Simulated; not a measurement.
# Collinear magnetic orders of CeCuSn

Does CeCuSn prefer parallel or opposed moments?

Program: an electronic-structure code. Level of theory: PBE with U = 6 eV on Ce f; plane-wave spin-polarised DFT, collinear, default PAW files, self-consistent single point. Results are calculated unless marked as measured.

Most raw output is cut from this account.

In doubt: a part-filled 4f shell, where there is one, can sit in one of many states (steps 2, 3, 5, 6), so energies may not be the lowest and differences between runs may mislead; couplings from runs with rigid moments are approximate, which bears on exchange couplings and what follows from them; derivatives with an open 4f shell can jump between states (in some of the runs), which bears on exchange couplings and what follows from them.

### Step 1. Starting point

It takes space group P6_3/mmc (No. 194, hexagonal). Conventional cell: a = 4.583 Å, b = 4.583 Å, c = 7.865 Å, α = 90.00°, β = 90.00°, γ = 120.00°. Nearest to Ce lie 6 Sn at 3.30 Å and 6 Cu at 3.30 Å. Nearest to Cu lie 3 Sn at 2.65 Å and 6 Ce at 3.30 Å. Sn has 3 Cu at 2.65 Å and 6 Ce at 3.30 Å nearest. Farther neighbours are not listed.

As a file:

```cif
data_structure
_symmetry_space_group_name_H-M 'P6_3/mmc'
_symmetry_Int_Tables_number 194
_cell_length_a 4.5830
_cell_length_b 4.5830
_cell_length_c 7.8650
_cell_angle_alpha 90.000
_cell_angle_beta 90.000
_cell_angle_gamma 120.000
_cell_volume 143.06
loop_
_atom_site_label
_atom_site_type_symbol
_atom_site_symmetry_multiplicity
_atom_site_Wyckoff_symbol
_atom_site_fract_x
_atom_site_fract_y
_atom_site_fract_z
_atom_site_occupancy
Ce1 Ce 2 a 0.00000 0.00000 0.00000 1
Cu1 Cu 2 c 0.33333 0.66667 0.25000 1
Sn1 Sn 2 d 0.33333 0.66667 0.75000 1
```

### Step 2. Run 1 (ferro ++)

The density is converged from the given moments; the state reached depends on that start.

All moments start parallel, the simplest order.

Input file input.yaml:

```yaml
crystal:
  lattice:
    - [4.583, 0.0, 0.0]
    - [-2.2915, 3.9689944255, 0.0]
    - [0.0, 0.0, 7.865]
  atoms:
    - { symbol: Ce, position: [0.0, 0.0, 0.0], spin: 1.0 }
    - { symbol: Ce, position: [0.0, 0.0, 0.5], spin: 1.0 }
    - { symbol: Cu, position: [0.3333333333, 0.6666666667, 0.25] }
    - { symbol: Cu, position: [0.6666666667, 0.3333333333, 0.75] }
    - { symbol: Sn, position: [0.3333333333, 0.6666666667, 0.75] }
    - { symbol: Sn, position: [0.6666666667, 0.3333333333, 0.25] }
magnetization:
  spin_polarized: true
kpoints:
  mp_grid: { grid: [10, 10, 6] }
hamiltonian:
  xc: pbe
  hubbard: { sites: [{ species: Ce, l: f, u_eff: 6.0 }] }
scf:
  occupations: { method: fermi_dirac, width: 0.1 }
checkpoint:
  write: ground.run
  compress: false
  write_wavefunctions: false
  write_every: 100000
```

Launch:

```sh
dft run input.yaml --threads 4 --pin off --max-ram 8192MiB --backend cpu --events-out ev --progress --plain --runs-dir out
```

The job ended after 1.8 min (4 threads of Arm Neoverse V2, shared host; peak memory 1.3 GiB).

Site moment by atom:

```csv
atom,site moment (μB)
Ce1,1.02
Ce2,1.02
Cu3,0.00
Cu4,0.00
Sn5,-0.01
Sn6,-0.01
```

The run ends ferromagnetic, with moments up to 1.02 μB.

### Step 3. Start 2: antiferro +−

Opposed moments come next; the k mesh has the same density, so that energies compare.

The shells start from the occupation matrices of the lowest run so far, in the hope that the orders share one orbital state.

Input file input.yaml:

```yaml
crystal:
  lattice:
    - [4.583, 0.0, 0.0]
    - [-2.2915, 3.9689944255, 0.0]
    - [0.0, 0.0, 7.865]
  atoms:
    - { symbol: Ce, position: [0.0, 0.0, 0.0], spin: 1.0 }
    - { symbol: Ce, position: [0.0, 0.0, 0.5], spin: -1.0 }
    - { symbol: Cu, position: [0.3333333333, 0.6666666667, 0.25] }
    - { symbol: Cu, position: [0.6666666667, 0.3333333333, 0.75] }
    - { symbol: Sn, position: [0.3333333333, 0.6666666667, 0.75] }
    - { symbol: Sn, position: [0.6666666667, 0.3333333333, 0.25] }
magnetization:
  spin_polarized: true
kpoints:
  mp_grid: { grid: [10, 10, 6] }
hamiltonian:
  xc: pbe
  hubbard:
    occupation_matrices:
      a0_more:
        matrix:
          - [0.5652, 0.0, 0.0, 0.0, 0.0, 0.0, 0.4902]
          - [0.0, 0.0043, 0.0, 0.0, 0.0007, 0.0, 0.0]
          - [0.0, 0.0, 0.0043, 0.0007, 0.0, 0.0, 0.0]
          - [0.0, 0.0, 0.0007, 0.0063, 0.0, 0.0, 0.0]
          - [0.0, 0.0007, 0.0, 0.0, 0.0063, 0.0, 0.0]
          - [0.0, 0.0, 0.0, 0.0, 0.0, 0.0029, 0.0]
          - [0.4902, 0.0, 0.0, 0.0, 0.0, 0.0, 0.4293]
      a0_less:
        matrix:
          - [0.0021, 0.0, 0.0, 0.0, 0.0, 0.0, 0.0003]
          - [0.0, 0.0039, 0.0, 0.0, 0.0005, 0.0, 0.0]
          - [0.0, 0.0, 0.0039, 0.0005, 0.0, 0.0, 0.0]
          - [0.0, 0.0, 0.0005, 0.0059, 0.0, 0.0, 0.0]
          - [0.0, 0.0005, 0.0, 0.0, 0.0059, 0.0, 0.0]
          - [0.0, 0.0, 0.0, 0.0, 0.0, 0.0028, 0.0]
          - [0.0003, 0.0, 0.0, 0.0, 0.0, 0.0, 0.0029]
      a1_more:
        matrix:
          - [0.5652, 0.0, 0.0, 0.0, 0.0, 0.0, -0.4902]
          - [0.0, 0.0043, 0.0, 0.0, -0.0007, 0.0, 0.0]
          - [0.0, 0.0, 0.0043, -0.0007, 0.0, 0.0, 0.0]
          - [0.0, 0.0, -0.0007, 0.0063, 0.0, 0.0, 0.0]
          - [0.0, -0.0007, 0.0, 0.0, 0.0063, 0.0, 0.0]
          - [0.0, 0.0, 0.0, 0.0, 0.0, 0.0029, 0.0]
          - [-0.4902, 0.0, 0.0, 0.0, 0.0, 0.0, 0.4293]
      a1_less:
        matrix:
          - [0.0021, 0.0, 0.0, 0.0, 0.0, 0.0, -0.0003]
          - [0.0, 0.0039, 0.0, 0.0, -0.0005, 0.0, 0.0]
          - [0.0, 0.0, 0.0039, -0.0005, 0.0, 0.0, 0.0]
          - [0.0, 0.0, -0.0005, 0.0059, 0.0, 0.0, 0.0]
          - [0.0, -0.0005, 0.0, 0.0, 0.0059, 0.0, 0.0]
          - [0.0, 0.0, 0.0, 0.0, 0.0, 0.0028, 0.0]
          - [-0.0003, 0.0, 0.0, 0.0, 0.0, 0.0, 0.0029]
    sites:
      - { site: 0, l: f, u_eff: 6.0, starting_ns: [{ spin: up, occupation_matrix: a0_more }, { spin: down, occupation_matrix: a0_less }] }
      - { site: 1, l: f, u_eff: 6.0, starting_ns: [{ spin: up, occupation_matrix: a1_less }, { spin: down, occupation_matrix: a1_more }] }
scf:
  occupations: { method: fermi_dirac, width: 0.1 }
  lower_state_search: "off"
checkpoint:
  write: ground.run
  compress: false
  write_wavefunctions: false
  write_every: 100000
```

The job ended after 64 s (4 threads; peak memory 1.4 GiB).

Site moment by atom:

```csv
atom,site moment (μB)
Ce1,1.01
Ce2,-1.01
Cu3,0.00
Cu4,0.00
Sn5,0.00
Sn6,0.00
```

The run ends antiferromagnetic, with moments up to 1.01 μB, 1.14 meV an atom above the first run in free energy.

### Step 4. Order 3, typed as antiferro q=(0,1/2,1/2) +−+−

Wavevectors q are in fractions of the reciprocal vectors of the first cell as typed.

The shells start from the occupation matrices of the lowest run so far, in the hope that the orders share one orbital state.

The cell is doubled to 12 atoms to hold this order.

input.yaml, as its differences from that of step 3:

```diff
@@ -3,11 +3,17 @@
     - [4.583, 0.0, 0.0]
-    - [-2.2915, 3.9689944255, 0.0]
-    - [0.0, 0.0, 7.865]
+    - [-4.583, 7.937988851, 0.0]
+    - [-2.2915, 3.9689944255, 7.865]
   atoms:
     - { symbol: Ce, position: [0.0, 0.0, 0.0], spin: 1.0 }
-    - { symbol: Ce, position: [0.0, 0.0, 0.5], spin: -1.0 }
-    - { symbol: Cu, position: [0.3333333333, 0.6666666667, 0.25] }
-    - { symbol: Cu, position: [0.6666666667, 0.3333333333, 0.75] }
-    - { symbol: Sn, position: [0.3333333333, 0.6666666667, 0.75] }
-    - { symbol: Sn, position: [0.6666666667, 0.3333333333, 0.25] }
+    - { symbol: Ce, position: [0.0, 0.5, 0.0], spin: -1.0 }
+    - { symbol: Ce, position: [0.0, 0.75, 0.5], spin: 1.0 }
+    - { symbol: Ce, position: [0.0, 0.25, 0.5], spin: -1.0 }
+    - { symbol: Cu, position: [0.3333333333, 0.2083333333, 0.25] }
+    - { symbol: Cu, position: [0.3333333333, 0.7083333333, 0.25] }
+    - { symbol: Cu, position: [0.6666666667, 0.7916666666, 0.75] }
+    - { symbol: Cu, position: [0.6666666667, 0.2916666666, 0.75] }
+    - { symbol: Sn, position: [0.3333333333, 0.9583333334, 0.75] }
+    - { symbol: Sn, position: [0.3333333333, 0.4583333333, 0.75] }
+    - { symbol: Sn, position: [0.6666666667, 0.0416666666, 0.25] }
+    - { symbol: Sn, position: [0.6666666667, 0.5416666666, 0.25] }
 magnetization:
@@ -15,3 +21,3 @@
 kpoints:
-  mp_grid: { grid: [10, 10, 6] }
+  mp_grid: { grid: [10, 5, 10] }
 hamiltonian:
@@ -58,3 +64,5 @@
       - { site: 0, l: f, u_eff: 6.0, starting_ns: [{ spin: up, occupation_matrix: a0_more }, { spin: down, occupation_matrix: a0_less }] }
-      - { site: 1, l: f, u_eff: 6.0, starting_ns: [{ spin: up, occupation_matrix: a1_less }, { spin: down, occupation_matrix: a1_more }] }
+      - { site: 1, l: f, u_eff: 6.0, starting_ns: [{ spin: up, occupation_matrix: a0_less }, { spin: down, occupation_matrix: a0_more }] }
+      - { site: 2, l: f, u_eff: 6.0, starting_ns: [{ spin: up, occupation_matrix: a1_more }, { spin: down, occupation_matrix: a1_less }] }
+      - { site: 3, l: f, u_eff: 6.0, starting_ns: [{ spin: up, occupation_matrix: a1_less }, { spin: down, occupation_matrix: a1_more }] }
 scf:
```

It took 4.2 min on 4 threads; peak memory 4.3 GiB.

Residual by cycle:

cycle, log10 residual and a bar from the least value:
```
        1        2.4 ##############################
        2        1.6 ##########################
        3        0.6 ####################
        4        0.7 #####################
        5        0.1 ##################
        6       -1.1 ###########
        7       -0.8 #############
        8       -2.3 #####
        9       -3.2
```

The run was cut off at its time limit.

After 9 cycles the residual stands at 7.0e-4.

The program's message: “Error: SIGTERM received: cancelled by the caller after 9 completed SCF iterations”

### Step 5. Order 4, typed as antiferro q=(0,1/2,0) +−−+

A self-consistent run from these starting moments shows which magnetic state they lead to.

To compare like with like, the orbital state of the lowest run so far is carried over.

This order needs a doubled cell of 12 atoms.

input.yaml, as its differences from that of step 4:

```diff
@@ -4,3 +4,3 @@
     - [-4.583, 7.937988851, 0.0]
-    - [-2.2915, 3.9689944255, 7.865]
+    - [0.0, 0.0, 7.865]
   atoms:
@@ -8,12 +8,12 @@
     - { symbol: Ce, position: [0.0, 0.5, 0.0], spin: -1.0 }
-    - { symbol: Ce, position: [0.0, 0.75, 0.5], spin: 1.0 }
-    - { symbol: Ce, position: [0.0, 0.25, 0.5], spin: -1.0 }
-    - { symbol: Cu, position: [0.3333333333, 0.2083333333, 0.25] }
-    - { symbol: Cu, position: [0.3333333333, 0.7083333333, 0.25] }
-    - { symbol: Cu, position: [0.6666666667, 0.7916666666, 0.75] }
-    - { symbol: Cu, position: [0.6666666667, 0.2916666666, 0.75] }
-    - { symbol: Sn, position: [0.3333333333, 0.9583333334, 0.75] }
-    - { symbol: Sn, position: [0.3333333333, 0.4583333333, 0.75] }
-    - { symbol: Sn, position: [0.6666666667, 0.0416666666, 0.25] }
-    - { symbol: Sn, position: [0.6666666667, 0.5416666666, 0.25] }
+    - { symbol: Ce, position: [0.0, 0.0, 0.5], spin: -1.0 }
+    - { symbol: Ce, position: [0.0, 0.5, 0.5], spin: 1.0 }
+    - { symbol: Cu, position: [0.3333333333, 0.3333333334, 0.25] }
+    - { symbol: Cu, position: [0.3333333333, 0.8333333333, 0.25] }
+    - { symbol: Cu, position: [0.6666666667, 0.1666666666, 0.75] }
+    - { symbol: Cu, position: [0.6666666667, 0.6666666666, 0.75] }
+    - { symbol: Sn, position: [0.3333333333, 0.3333333334, 0.75] }
+    - { symbol: Sn, position: [0.3333333333, 0.8333333333, 0.75] }
+    - { symbol: Sn, position: [0.6666666667, 0.1666666666, 0.25] }
+    - { symbol: Sn, position: [0.6666666667, 0.6666666666, 0.25] }
 magnetization:
@@ -21,3 +21,3 @@
 kpoints:
-  mp_grid: { grid: [10, 5, 10] }
+  mp_grid: { grid: [10, 5, 6] }
 hamiltonian:
@@ -65,4 +65,4 @@
       - { site: 1, l: f, u_eff: 6.0, starting_ns: [{ spin: up, occupation_matrix: a0_less }, { spin: down, occupation_matrix: a0_more }] }
-      - { site: 2, l: f, u_eff: 6.0, starting_ns: [{ spin: up, occupation_matrix: a1_more }, { spin: down, occupation_matrix: a1_less }] }
-      - { site: 3, l: f, u_eff: 6.0, starting_ns: [{ spin: up, occupation_matrix: a1_less }, { spin: down, occupation_matrix: a1_more }] }
+      - { site: 2, l: f, u_eff: 6.0, starting_ns: [{ spin: up, occupation_matrix: a1_less }, { spin: down, occupation_matrix: a1_more }] }
+      - { site: 3, l: f, u_eff: 6.0, starting_ns: [{ spin: up, occupation_matrix: a1_more }, { spin: down, occupation_matrix: a1_less }] }
 scf:
```

Run time: 2.8 min. Hardware: 4 threads; peak memory 4 GiB.

The run ends antiferromagnetic, with moments up to 1.01 μB, 1.14 meV an atom above the first run in free energy.

### Step 6. Start 5: antiferro q=(0,0,1/2) +−+−

The shells start from the occupation matrices of the lowest run so far, in the hope that the orders share one orbital state.

This order needs a doubled cell of 12 atoms.

This run holds the same structure in another cell (b 9.166 → 4.583 Å, c 7.865 → 15.730 Å).

input.yaml, as its differences from that of step 5:

```diff
@@ -3,17 +3,17 @@
     - [4.583, 0.0, 0.0]
-    - [-4.583, 7.937988851, 0.0]
-    - [0.0, 0.0, 7.865]
+    - [-2.2915, 3.9689944255, 0.0]
+    - [0.0, 0.0, 15.73]
   atoms:
     - { symbol: Ce, position: [0.0, 0.0, 0.0], spin: 1.0 }
-    - { symbol: Ce, position: [0.0, 0.5, 0.0], spin: -1.0 }
     - { symbol: Ce, position: [0.0, 0.0, 0.5], spin: -1.0 }
-    - { symbol: Ce, position: [0.0, 0.5, 0.5], spin: 1.0 }
-    - { symbol: Cu, position: [0.3333333333, 0.3333333334, 0.25] }
-    - { symbol: Cu, position: [0.3333333333, 0.8333333333, 0.25] }
-    - { symbol: Cu, position: [0.6666666667, 0.1666666666, 0.75] }
-    - { symbol: Cu, position: [0.6666666667, 0.6666666666, 0.75] }
-    - { symbol: Sn, position: [0.3333333333, 0.3333333334, 0.75] }
-    - { symbol: Sn, position: [0.3333333333, 0.8333333333, 0.75] }
-    - { symbol: Sn, position: [0.6666666667, 0.1666666666, 0.25] }
-    - { symbol: Sn, position: [0.6666666667, 0.6666666666, 0.25] }
+    - { symbol: Ce, position: [0.0, 0.0, 0.25], spin: 1.0 }
+    - { symbol: Ce, position: [0.0, 0.0, 0.75], spin: -1.0 }
+    - { symbol: Cu, position: [0.3333333333, 0.6666666667, 0.125] }
+    - { symbol: Cu, position: [0.3333333333, 0.6666666667, 0.625] }
+    - { symbol: Cu, position: [0.6666666667, 0.3333333333, 0.375] }
+    - { symbol: Cu, position: [0.6666666667, 0.3333333333, 0.875] }
+    - { symbol: Sn, position: [0.3333333333, 0.6666666667, 0.375] }
+    - { symbol: Sn, position: [0.3333333333, 0.6666666667, 0.875] }
+    - { symbol: Sn, position: [0.6666666667, 0.3333333333, 0.125] }
+    - { symbol: Sn, position: [0.6666666667, 0.3333333333, 0.625] }
 magnetization:
@@ -21,3 +21,3 @@
 kpoints:
-  mp_grid: { grid: [10, 5, 6] }
+  mp_grid: { grid: [10, 10, 3] }
 hamiltonian:
@@ -65,4 +65,4 @@
       - { site: 1, l: f, u_eff: 6.0, starting_ns: [{ spin: up, occupation_matrix: a0_less }, { spin: down, occupation_matrix: a0_more }] }
-      - { site: 2, l: f, u_eff: 6.0, starting_ns: [{ spin: up, occupation_matrix: a1_less }, { spin: down, occupation_matrix: a1_more }] }
-      - { site: 3, l: f, u_eff: 6.0, starting_ns: [{ spin: up, occupation_matrix: a1_more }, { spin: down, occupation_matrix: a1_less }] }
+      - { site: 2, l: f, u_eff: 6.0, starting_ns: [{ spin: up, occupation_matrix: a1_more }, { spin: down, occupation_matrix: a1_less }] }
+      - { site: 3, l: f, u_eff: 6.0, starting_ns: [{ spin: up, occupation_matrix: a1_less }, { spin: down, occupation_matrix: a1_more }] }
 scf:
```

Run time: 2.4 min. Hardware: 4 threads; peak memory 2.1 GiB.

The run ends antiferromagnetic, with moments up to 1.01 μB, 0.710 meV an atom above the first run in free energy.

### Step 7. Start 6: antiferro q=(0,1/2,0) +−+−

The shells start from the occupation matrices of the lowest run so far, in the hope that the orders share one orbital state.

This order needs a doubled cell of 12 atoms.

input.yaml, the sections that differ from step 6:

```yaml
crystal:
  lattice:
    - [4.583, 0.0, 0.0]
    - [-4.583, 7.937988851, 0.0]
    - [0.0, 0.0, 7.865]
  atoms:
    - { symbol: Ce, position: [0.0, 0.0, 0.0], spin: 1.0 }
    - { symbol: Ce, position: [0.0, 0.5, 0.0], spin: -1.0 }
    - { symbol: Ce, position: [0.0, 0.0, 0.5], spin: 1.0 }
    - { symbol: Ce, position: [0.0, 0.5, 0.5], spin: -1.0 }
    - { symbol: Cu, position: [0.3333333333, 0.3333333334, 0.25] }
    - { symbol: Cu, position: [0.3333333333, 0.8333333333, 0.25] }
    - { symbol: Cu, position: [0.6666666667, 0.1666666666, 0.75] }
    - { symbol: Cu, position: [0.6666666667, 0.6666666666, 0.75] }
    - { symbol: Sn, position: [0.3333333333, 0.3333333334, 0.75] }
    - { symbol: Sn, position: [0.3333333333, 0.8333333333, 0.75] }
    - { symbol: Sn, position: [0.6666666667, 0.1666666666, 0.25] }
    - { symbol: Sn, position: [0.6666666667, 0.6666666666, 0.25] }
kpoints:
  mp_grid: { grid: [10, 5, 6] }
# magnetization, hamiltonian, scf, checkpoint: as in step 6
```

Run time: 4.3 min. Hardware: 4 threads; peak memory 4 GiB.

The run was cut off at the time limit after its SCF loop had closed; no result of it is taken.

### Step 8. The states side by side

Lowest of the starts tried; no proof of the ground state. Ranking, by row:

```csv
typed order,final state,order kept,energy over the lowest (meV an atom),energy (meV a magnetic atom),largest moment (μB),net moment (μB a cell),atoms
ferro ++,ferromagnetic,yes,0,0,1.023,2.137,6
"antiferro q=(0,0,1/2) +-+-",antiferromagnetic,yes,0.71,2.13,1.014,0,12
"antiferro q=(0,1/2,0) +--+",antiferromagnetic,yes,1.139,3.418,1.006,0,12
antiferro +-,antiferromagnetic,yes,1.144,3.431,1.006,0,6
```

### Step 9. Check by the couplings

Couplings from a run on the lowest state (rigid moments), the nearest shells, then any above a tenth of the largest J:

```csv
pair,distance (Å),mean J (meV),range within the shell (meV)
Ce–Ce,3.93,1.45,0
Ce–Ce,4.58,0.00259,0
Ce–Ce,6.04,-0.00482,0
Ce–Ce,7.87,0.0872,0
Ce–Ce,7.94,-0.00347,0
Ce–Ce,8.86,0.0024,0
Ce–Ce,9.10,0.00635,0
Ce–Ce,9.17,-1.0e-5,0
```

With E = −Σ J e·e over ordered pairs, summed pair by pair out to 11.17 Å, the orders cost (meV a magnetic atom):

```csv
typed order,self-consistent,from the couplings
ferro ++,0.0,0.0
"antiferro q=(0,0,1/2) +-+-",2.1,3.3
"antiferro q=(0,1/2,0) +--+",3.4,5.8
antiferro +-,3.4,5.7
```

### Step 10. Summary of results

| Item | Value |
| --- | --- |
| lowest of the finished runs | ferromagnetic (typed ferro ++) |
| largest site moment in that state | 1.02 μB |
| net moment a cell in that state | 2.14 μB |
| next state | antiferromagnetic, 2.13 meV a magnetic atom higher |

Of the runs that finished, the ferromagnetic state from the start «ferro ++» lies lowest, with moments up to 1.02 μB, 2.1 meV a magnetic atom below the next, an antiferromagnetic state. The ranking misses a lower state: the start «antiferro q=(0,1/2,0) +−+−» had converged 0.11 meV an atom below the lowest ranked state before its run was cut in a later stage. When it was cut no result file was written. The moments on Ce change by no more than 2 % between the orders, so they keep their size. A coupling run on the lowest state with moments reads a negative rotation (-0.46 meV a cell at q = (0.10, 0.10, 0.00) of its cell, a point of a coarse mesh), so another order, collinear or not, may lie lower; for orders in the ranking the self-consistent energies outweigh this reading. The couplings rank the orders otherwise than the self-consistent runs; why was not tested. Not in the ranking, since the run did not finish: «antiferro q=(0,1/2,1/2) +−+−» and «antiferro q=(0,1/2,0) +−+−». These are free energies at a smearing of 0.1 eV; extrapolated to zero width the step to the next state is 2.60 meV a magnetic atom.

To bear in mind: Only free energies at a smearing of 0.1 eV are compared; with states at the Fermi level the differences shift at zero width. Only 4 distinct end states were reached, which is no proof of the ground state: further patterns and wavevectors are not in the ranking. This is not the lowest state: the start «antiferro q=(0,1/2,0) +−+−» had converged 0.11 meV an atom lower before its run was cut in a later stage, so the results are those of an excited state. The cell is a database entry; whether it is the phase that this substance takes at low temperature was not checked, so the results belong to this structure alone. Compounds of Ce, Sm and Yb can be of mixed valence; a U then imposes a local moment that the real crystal need not have. Open f shells have many stationary orbital fillings and no spin–orbit coupling acts here, so the state need not be the lowest and spin-only moments miss the orbital part.

[Logs and program files are shortened in this print: banners, set-up blocks, solver, clock and traceback lines can be left out without a mark of their own.]

[Logs are printed without paths, hosts, clocks, repeated set-up lines and the standing remarks that a program may print on its own settings, such as how far it seeks lower states.]

[Hosts, paths, dates, database ids (printed as entryN), source tags and the programs' standing remarks are cut or masked in the printed files.]

[Where a cell is said to come from a database of computed structures, the database is the Materials Project.]
